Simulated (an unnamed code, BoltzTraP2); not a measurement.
# TePb: band edges, effective masses and transport, part 2 of 4

Aim: where do the bands of TePb have their extrema, how heavy are electrons and holes, and what Seebeck coefficient follows?

unnamed code; DFT LDA, scalar-relativistic, plane waves, PAW.

So far, gap on the ground-state mesh (eV): step 2 (a first look on a coarse mesh) 0.651; step 3 (relaxing the structure, k-mesh 8×8×8) 0.572; step 4 (relaxation, k-mesh 10×10×10) 0.568; step 5 (tighter thresholds) 0.570. The relaxed cell has a = 6.380 Å (conventional setting).

## (6) Bands over the whole zone

Transport needs the bands over the whole zone. They are solved at fixed density on 18×18×18 points, with empty bands.

Input file input.yaml:

```yaml
crystal:
  lattice:
    - [0.0, 3.1899254613, 3.1899254613]
    - [3.1899254613, 0.0, 3.1899254613]
    - [3.1899254613, 3.1899254613, 0.0]
  atoms:
    - { symbol: Te, position: [0.5, 0.5, 0.5] }
    - { symbol: Pb, position: [0.0, 0.0, 0.0] }
kpoints:
  mp_grid: { grid: [10, 10, 10] }
  band_path:
    path:
      - [[0.0, 0.0, 0.0], [0.5, 0.0, 0.5], [0.625, 0.25, 0.625]]
      - [[0.375, 0.375, 0.75], [0.0, 0.0, 0.0], [0.5, 0.5, 0.5], [0.5, 0.25, 0.75], [0.5, 0.0, 0.5]]
    npoints: 8
hamiltonian:
  xc: lda
scf:
  occupations: { method: gaussian, width: 0.01 }
  n_extra_bands: 8
output:
  eigenvalues: true
  boltztrap: { nscf_kmesh: [18, 18, 18] }
checkpoint:
  read: start.run
  write: ck
  compress: false
  write_wavefunctions: false
  write_every: 100000
```

The run is started by

```bash
$ dft run input.yaml --threads 2 --pin off --max-ram 5120MiB --backend cpu --events-out ev --progress --plain --runs-dir out
```

Numbers of over 12 decimals in the logs are rounded to 6 here.

Output:

```text
[...]
Crystal: 2 atoms, lattice volume = 64.919 Å³
Basis set: ecut = 420 eV, 1243 PW (Γ)
Bands: 23, of which v1, the nominal top of the filled ones, is band 15 counted from 1 (14 counted from 0)
Symmetry: 48 space group operations
[...]
k-points: 47 of 1000
[...]
SCF iter   6: F=-18430.269318 eV  HF=-18430.269318 eV  |F-HF|=3.64e-12  |Δ(HF+E_count)|=  7.28e-12  Δρ=9.57e-9  dr2=3.95e-14  ethr=1.00e-12  ⟨swp⟩=1.0  Hψ=2350  notcnv=0
SCF 1 converged in 6 iterations: F = -18430.269318 eV  dr2 = 3.95e-14
[...]
NSCF: frozen V_eff on 50 k-points
[...]
SCF converged after 6 iterations
Free energy (F): -18430.269318 eV
[...]
Internal energy: -18430.269318 eV  (E = F + TS)
E sigma→0 (E₀):  -18430.269318 eV
Fermi energy:    9.259507 eV
[...]
--- Band table (eV; the first three rows and the last of 47) ---
  k-point 0: bands = [... 11 lower, 3.3394, 7.4988, 7.4988, 7.4988, 13.0171, 13.0171, 13.0171, 14.7436, ... 4 higher]
  k-point 1: bands = [... 11 lower, 3.0216, 7.5263, 7.5263, 7.6847, 12.4542, 12.5970, 12.5970, 14.5588, ... 4 higher]
  k-point 2: bands = [... 11 lower, 2.2573, 7.6116, 7.6116, 8.0681, 11.4717, 11.7655, 11.7655, 14.6118, ... 4 higher]
  k-point 46: bands = [... 11 lower, 0.8317, 4.6701, 5.1993, 8.1248, 11.0727, 13.5846, 14.7079, 15.3439, ... 4 higher]
```

Wall time 2.2 s (2 threads of AMD EPYC 9R45, shared host); peak memory 0.46 GiB; 4.2 s of CPU time.

Electronic bands along the path, in eV, zero at the Fermi level of the run; v1 is the highest filled band, c1 the lowest empty one:

```
    point     v3     v2     v1    c1    c2    c3    c4
        Γ  -1.76  -1.76  -1.76  3.76  3.76  3.76  5.48
  halfway  -2.62  -2.62  -1.83  2.30  3.63  4.21  4.21
        X  -5.09  -3.30  -3.30  2.85  5.25  5.25  6.54
  halfway  -4.98  -3.16  -3.07  3.17  4.67  4.80  6.31
        U  -4.68  -2.77  -2.53  3.27  3.50  4.78  5.72
jump to K  -4.68  -2.77  -2.53  3.27  3.50  4.78  5.72
  halfway  -2.95  -1.12  -0.44  0.92  1.23  3.91  5.78
        Γ  -1.76  -1.76  -1.76  3.76  3.76  3.76  5.48
  halfway  -1.58  -1.58  -1.00  1.74  2.08  2.08  5.58
        L  -1.26  -1.26  -0.28  0.28  0.84  0.84  8.07
  halfway  -3.27  -3.04  -0.79  0.91  3.27  3.77  6.50
        W  -4.34  -4.34  -0.68  1.27  4.91  4.91  6.61
  halfway  -4.88  -3.65  -2.29  3.39  3.50  5.56  6.08
        X  -5.09  -3.30  -3.30  2.85  5.25  5.25  6.54
```

The electronic bands as a text plot (rows in eV, shown from -5.1 to 4.1 only):

```
    3.9 |+++++           +      ++++++++              ++      +
    3.5 |     ++++      +++          +  +                    +
    3.1 | +     +++   ++  +          +   ++          ++       ++
    2.7 |          +++     +       ++      +                    +
    2.4 |     ++           +       ++      +         +
    2.0 |  ++               ++              +       +       +
    1.6 |                   ++   ++         +++     +      +
    1.2 |    +                +++            +++  ++   ++++
    0.8 |                       +              ++++++++
    0.4 |                                       ++++
    0.1 |
   -0.3 |                       *               **
   -0.7 |  ***                ** **          ***  **********
   -1.1 |                       *****      **    *
   -1.5 | *                 ****   ***   ** ***** **        *
   -1.8 |**   **           ***       *******        *
   -2.2 |  ***             *       **               *        *
   -2.6 |     **         **      **                  *        *
   -3.0 |       ***    ***      *                     *        *
   -3.4 |          ****       **                      *       ***
   -3.8 |                   **                         *     *
   -4.1 |         *                                     ** **
   -4.5 |                 **                              ***
   -4.9 |          *******                                   ****
         Γ           X  U|K            Γ         L        W     X
```

The path shows a direct gap of 0.57 eV (valence top at L, conduction bottom at L).

## (7) Search between mesh points

An extremum need not lie on a mesh point. Small steps around each candidate give slope and curvature, and a Newton step moves towards the true extremum.

input.yaml, the sections that differ from step 6:

```yaml
kpoints:
  mp_grid: { grid: [10, 10, 10] }
output:
  eigenvalues: true
  eigenstates:
    kpoints:
      - [0.0, 0.166666667, -0.222222222]
      - [0.0, 0.190722928, -0.198165961]
      - [0.024056261, 0.166666667, -0.198165961]
      - [0.024056261, 0.190722928, -0.222222222]
      - [0.017010345, 0.183677012, -0.188201531]
      - [-0.017010345, 0.183677012, -0.222222222]
      - [0.017010345, 0.200687358, -0.205211877]
      - [-0.017010345, 0.166666667, -0.205211877]
      - [0.034020691, 0.183677012, -0.205211877]
      - [0.0, 0.149656321, -0.205211877]
      - [0.0, 0.142610405, -0.246278483]
      - [-0.024056261, 0.166666667, -0.246278483]
      - [-0.024056261, 0.142610405, -0.222222222]
      - [-0.017010345, 0.149656321, -0.256242913]
      - [0.017010345, 0.149656321, -0.222222222]
      - [-0.017010345, 0.132645976, -0.239232568]
      - [0.017010345, 0.166666667, -0.239232568]
      - [-0.034020691, 0.149656321, -0.239232568]
      - [0.0, 0.183677012, -0.239232568]
# crystal, hamiltonian, scf, checkpoint: as in step 6
```

Output:

```text
[...]
Crystal: 2 atoms, lattice volume = 64.919 Å³
Basis set: ecut = 420 eV, 1243 PW (Γ)
Bands: 23, of which v1, the nominal top of the filled ones, is band 15 counted from 1 (14 counted from 0)
Symmetry: 48 space group operations
[...]
k-points: 47 of 1000
[...]
SCF iter   6: F=-18430.269318 eV  HF=-18430.269318 eV  |F-HF|=3.64e-12  |Δ(HF+E_count)|=  7.28e-12  Δρ=9.57e-9  dr2=3.95e-14  ethr=1.00e-12  ⟨swp⟩=1.0  Hψ=2350  notcnv=0
SCF 1 converged in 6 iterations: F = -18430.269318 eV  dr2 = 3.95e-14
[...]
SCF converged after 6 iterations
Free energy (F): -18430.269318 eV
[...]
Internal energy: -18430.269318 eV  (E = F + TS)
E sigma→0 (E₀):  -18430.269318 eV
Fermi energy:    9.259507 eV
[...]
--- Band table (eV; the first three rows and the last of 47) ---
  k-point 0: bands = [... 11 lower, 3.3394, 7.4988, 7.4988, 7.4988, 13.0171, 13.0171, 13.0171, 14.7436, ... 4 higher]
  k-point 1: bands = [... 11 lower, 3.0216, 7.5263, 7.5263, 7.6847, 12.4542, 12.5970, 12.5970, 14.5588, ... 4 higher]
  k-point 2: bands = [... 11 lower, 2.2573, 7.6116, 7.6116, 8.0681, 11.4717, 11.7655, 11.7655, 14.6118, ... 4 higher]
  k-point 46: bands = [... 11 lower, 0.8317, 4.6701, 5.1993, 8.1248, 11.0727, 13.5846, 14.7079, 15.3439, ... 4 higher]
```

Wall time 0.81 s (2 threads); peak memory 0.42 GiB; 1.5 s of CPU time.

## (8) Locating the extrema

input.yaml, the sections that differ from step 7:

```yaml
output:
  eigenvalues: true
  eigenstates:
    kpoints:
      - [0.0, 0.191933577, -0.179614695]
      - [0.0, 0.199952331, -0.171595941]
      - [0.008018754, 0.191933577, -0.171595941]
      - [0.008018754, 0.199952331, -0.179614695]
      - [0.005670115, 0.197603692, -0.168274464]
      - [-0.005670115, 0.197603692, -0.179614695]
      - [0.005670115, 0.203273807, -0.17394458]
      - [-0.005670115, 0.191933577, -0.17394458]
      - [0.01134023, 0.197603692, -0.17394458]
      - [0.0, 0.186263462, -0.17394458]
      - [0.0, 0.183914823, -0.187633448]
      - [-0.008018754, 0.191933577, -0.187633448]
      - [-0.008018754, 0.183914823, -0.179614695]
      - [-0.005670115, 0.186263462, -0.190954925]
      - [0.005670115, 0.186263462, -0.179614695]
      - [-0.005670115, 0.180593347, -0.18528481]
      - [0.005670115, 0.191933577, -0.18528481]
      - [-0.01134023, 0.186263462, -0.18528481]
      - [0.0, 0.197603692, -0.18528481]
# crystal, kpoints, hamiltonian, scf, checkpoint: as in step 7
```

Output:

```text
[...]
Crystal: 2 atoms, lattice volume = 64.919 Å³
Basis set: ecut = 420 eV, 1243 PW (Γ)
Bands: 23, of which v1, the nominal top of the filled ones, is band 15 counted from 1 (14 counted from 0)
Symmetry: 48 space group operations
[...]
k-points: 47 of 1000
[...]
--- Band table (eV; the first three rows and the last of 47) ---
  k-point 0: bands = [... 11 lower, 3.3394, 7.4988, 7.4988, 7.4988, 13.0171, 13.0171, 13.0171, 14.7436, ... 4 higher]
  k-point 1: bands = [... 11 lower, 3.0216, 7.5263, 7.5263, 7.6847, 12.4542, 12.5970, 12.5970, 14.5588, ... 4 higher]
  k-point 2: bands = [... 11 lower, 2.2573, 7.6116, 7.6116, 8.0681, 11.4717, 11.7655, 11.7655, 14.6118, ... 4 higher]
  k-point 46: bands = [... 11 lower, 0.8317, 4.6701, 5.1993, 8.1248, 11.0727, 13.5846, 14.7079, 15.3439, ... 4 higher]
[key lines of the parts left out:]
SCF converged after 6 iterations
Free energy (F): -18430.269318 eV
Fermi energy:    9.259507 eV
```

Elapsed: 0.81 s, on 2 threads; peak memory 0.42 GiB; 1.5 s of CPU time.

## (9) Effective masses

The curvature is taken from levels at small steps around each extremum, in 13 directions and at two step lengths.

input.yaml, the sections that differ from step 8:

```yaml
output:
  eigenvalues: true
  eigenstates:
    kpoints:
      - [0.0, 0.0, -0.5]
      - [0.0, 0.004061539, -0.495938461]
      - [0.004061539, 0.0, -0.495938461]
      - [0.004061539, 0.004061539, -0.5]
      - [0.002871942, 0.002871942, -0.494256116]
      - [-0.002871942, 0.002871942, -0.5]
      - [0.002871942, 0.005743884, -0.497128058]
      - [-0.002871942, 0.0, -0.497128058]
      [... 151 more points cut here ...]
# crystal, kpoints, hamiltonian, scf, checkpoint: as in step 8
```

Output:

```text
[...]
Crystal: 2 atoms, lattice volume = 64.919 Å³
Basis set: ecut = 420 eV, 1243 PW (Γ)
Bands: 23, of which v1, the nominal top of the filled ones, is band 15 counted from 1 (14 counted from 0)
Symmetry: 48 space group operations
[...]
k-points: 47 of 1000
[...]
SCF iter   6: F=-18430.269318 eV  HF=-18430.269318 eV  |F-HF|=3.64e-12  |Δ(HF+E_count)|=  7.28e-12  Δρ=9.57e-9  dr2=3.95e-14  ethr=1.00e-12  ⟨swp⟩=1.0  Hψ=2350  notcnv=0
SCF 1 converged in 6 iterations: F = -18430.269318 eV  dr2 = 3.95e-14
[...]
SCF converged after 6 iterations
Free energy (F): -18430.269318 eV
[...]
Internal energy: -18430.269318 eV  (E = F + TS)
E sigma→0 (E₀):  -18430.269318 eV
Fermi energy:    9.259507 eV
[...]
--- Band table (eV; the first three rows and the last of 47) ---
  k-point 0: bands = [... 11 lower, 3.3394, 7.4988, 7.4988, 7.4988, 13.0171, 13.0171, 13.0171, 14.7436, ... 4 higher]
  k-point 1: bands = [... 11 lower, 3.0216, 7.5263, 7.5263, 7.6847, 12.4542, 12.5970, 12.5970, 14.5588, ... 4 higher]
  k-point 2: bands = [... 11 lower, 2.2573, 7.6116, 7.6116, 8.0681, 11.4717, 11.7655, 11.7655, 14.6118, ... 4 higher]
  k-point 46: bands = [... 11 lower, 0.8317, 4.6701, 5.1993, 8.1248, 11.0727, 13.5846, 14.7079, 15.3439, ... 4 higher]
```

Elapsed: 1.7 s, on 2 threads; peak memory 0.44 GiB.

This step gave:

* gap: 0.5696 eV
* least direct gap at the extrema: 0.5696 eV

Principal masses from central differences at 0.008 and 0.03 1/Å; none where several bands meet, where no mass tensor could be fitted or where the gap at the point is too small for a parabola. Band extrema:

```
      band     point  k1      k2       k3  valleys in the zone  degeneracy  E - E_VBM (eV)  direct gap there (eV)  m1 (m_e)  m2 (m_e)  m3 (m_e)  DOS mass of one valley (m_e)  conductivity mass (m_e)  non-parabolicity (1/eV)
conduction         L   0       0     -0.5                    4           1          0.5696                 0.5696    0.0936    0.0936     0.239                         0.128                    0.117                      1.8
   valence         L   0       0     -0.5                    4           1               0                 0.5696    0.0643    0.0643     0.337                         0.112                    0.088                      1.7
   valence  Γ-K 0.50   0  0.1876  -0.1859                   12           1         -0.1531                  1.356    0.0698      0.16      3.27                         0.332                    0.144                      1.2
```

Cartesian directions of the cell. Directional masses, by row:

```
      band     point  branch from the edge  offset from the edge (eV)  m along 100 (m_e)  m along 010 (m_e)  m along 001 (m_e)  m along 110 (m_e)  m along 101 (m_e)  m along 011 (m_e)  m along 111 (m_e)
conduction         L                     1                          0              0.118              0.118              0.118              0.157             0.0935             0.0935                0.1
   valence         L                     1                          0             0.0882             0.0882             0.0882              0.139             0.0643             0.0643             0.0705
   valence  Γ-K 0.50                     1                          0               3.33             0.0974             0.0974              0.188              0.189             0.0698              0.104
```

The band alignment (eV, zero at the valence-band maximum):

```
                  energy (eV)
    conduction L         0.57
       valence L         0.00
valence Γ-K 0.50        -0.15
```

The refined gap is 0.570 eV, within a few meV of the value on the ground-state mesh. Spin–orbit coupling is left out, and with these heavy atoms it can move the edges and change the masses.

(Continued in part 3 of 4.)

[Launcher and loader lines and one remark on files are left out of these logs.]

[Logs are printed without paths, hosts, clocks, repeated set-up lines and the standing remarks that a program may print on its own settings, such as how far it seeks lower states.]

[Hosts, paths, dates, database ids (printed as entryN), source tags and the programs' standing remarks are cut or masked in the printed files.]
